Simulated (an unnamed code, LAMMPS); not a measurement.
**What do other settings change for Na+ PF6- in dimethyl sulfoxide and ethylene carbonate at 300 K (96 atoms)?**

Density of this cell: 1.41 g/cm³. The cell holds 96 atoms: 19 C, 5 S, 14 O, 42 H, 2 P, 12 F and 2 Na. Its edges and angles: a = 10.520 Å, b = 10.520 Å, c = 10.520 Å, α = 90.0°, β = 90.0°, γ = 90.0°. 5 dimethyl sulfoxide, 3 ethylene carbonate, 2 Na+, 2 PF6- placed at random, at 1.41 g/cm³; overlaps pushed apart, then 10 ps at 550 K with stiff harmonic cages for PF6 and BF4 with UFF radii; Joung-Cheatham ions (J. Phys. Chem. B 112, 9020 (2008)); MMFF94 bonds, angles, torsions, charges and radii (Halgren, J. Comput. Chem. 17, 490 (1996)) in harmonic and 12-6 forms; charges of ions scaled by 0.8. Snapshot after 30 ps at 300 K and fixed volume.

Geometry: as built.

Reference run: Kohn-Sham DFT, PBE+D3(BJ), PAW (set soft_2), plane waves (unnamed code), cutoff 420 eV, Γ point, fixed occupations.

- r.m.s. force component: 0.9288 eV/Å
- pressure: 0.9085 GPa
- gap (highest filled to lowest empty level): 3.84 eV
- SCF cycles: 10
- time: 14 s on 4 threads of Arm Neoverse V1, shared host

Q: Estimate how much each variant changes the results, and its time and memory.
- functional HSE06+D3(BJ)
- cutoff 350 eV
- dispersion D3(BJ)+ATM
- support functions low
- charge +1 (smearing 0.025 eV, spin polarised)
- k-mesh 2×2×2
- crystal.symmetry.detect = false

Differences are against the plane-wave reference (Kohn-Sham DFT, PBE+D3(BJ), PAW (set soft_2), plane waves), whose r.m.s. force component is 0.929 eV/Å. Energies are set beside the reference only for runs with its functional, potentials and electron count. The program adds a Pulay correction for the finite basis to its stress, so pressure follows the cutoff otherwise than in a code without one. Times are for 4 threads of Arm Neoverse V1, shared host. The reference's time includes ELF and grids, which some other runs skip.

```
                                          run  Δ force, r.m.s. (meV/Å)  share of r.m.s. force (%)  Δ energy (meV/atom)  Δ pressure (GPa)  Δ gap (eV)  cycles     time  host memory (GiB)
                                    reference                        -                          -                    -                 -           -      10     14 s                1.3
                      functional HSE06+D3(BJ)                      329                       35.4                    -             -2.99        1.60      18  2.7 min                2.7
                                cutoff 350 eV                     22.0                       2.37                 37.0            0.0927      0.0031      10     11 s                1.1
                        dispersion D3(BJ)+ATM                    0.605                     0.0652                    -            0.0634           0      10     14 s                1.3
                        support functions low                     5.17                      0.556                -4.23            -0.022     -0.0023      14  1.8 min                2.3
charge +1 (smearing 0.025 eV, spin polarised)                     94.0                       10.1                    -                 -           -      44     56 s                2.0
                                 k-mesh 2×2×2                     2.63                      0.283                0.299            0.0014     -0.0033      10  1.8 min                6.5
              crystal.symmetry.detect = false                    0.001                     1.0e-4                    -                 0           0      10     13 s                1.3
```

Among the changes of functional, dispersion, potentials or spin set against this reference, functional HSE06+D3(BJ) moves the forces most, by 329 meV/Å r.m.s. (35 %). Among numerical settings the force difference runs from 0.001 meV/Å (crystal.symmetry.detect = false) to 22 meV/Å (cutoff 350 eV). At 96 atoms the run with support functions low takes roughly 7.6 times the time of plane waves (whose run also made extra analyses, so the like-for-like ratio is larger), in 14 SCF cycles against 10. Differences between support functions and plane waves include what basis error the plane-wave run still has. The gap changes by +1.60 eV with HSE06 (besides, the parameters of the dispersion term change with the functional). 

[Logs are printed without paths, hosts, clocks, repeated set-up lines and the standing remarks that a program may print on its own settings, such as how far it seeks lower states.]

[Hosts, paths, dates, database ids (printed as entryN), source tags and the programs' standing remarks are cut or masked in the printed files.]

[The MMFF94 radii named for the starting cell were scaled by 0.96; in molecules described by MMFF94, hydrogen bound to N, O or S took a small fixed 12-6 site in their place.]
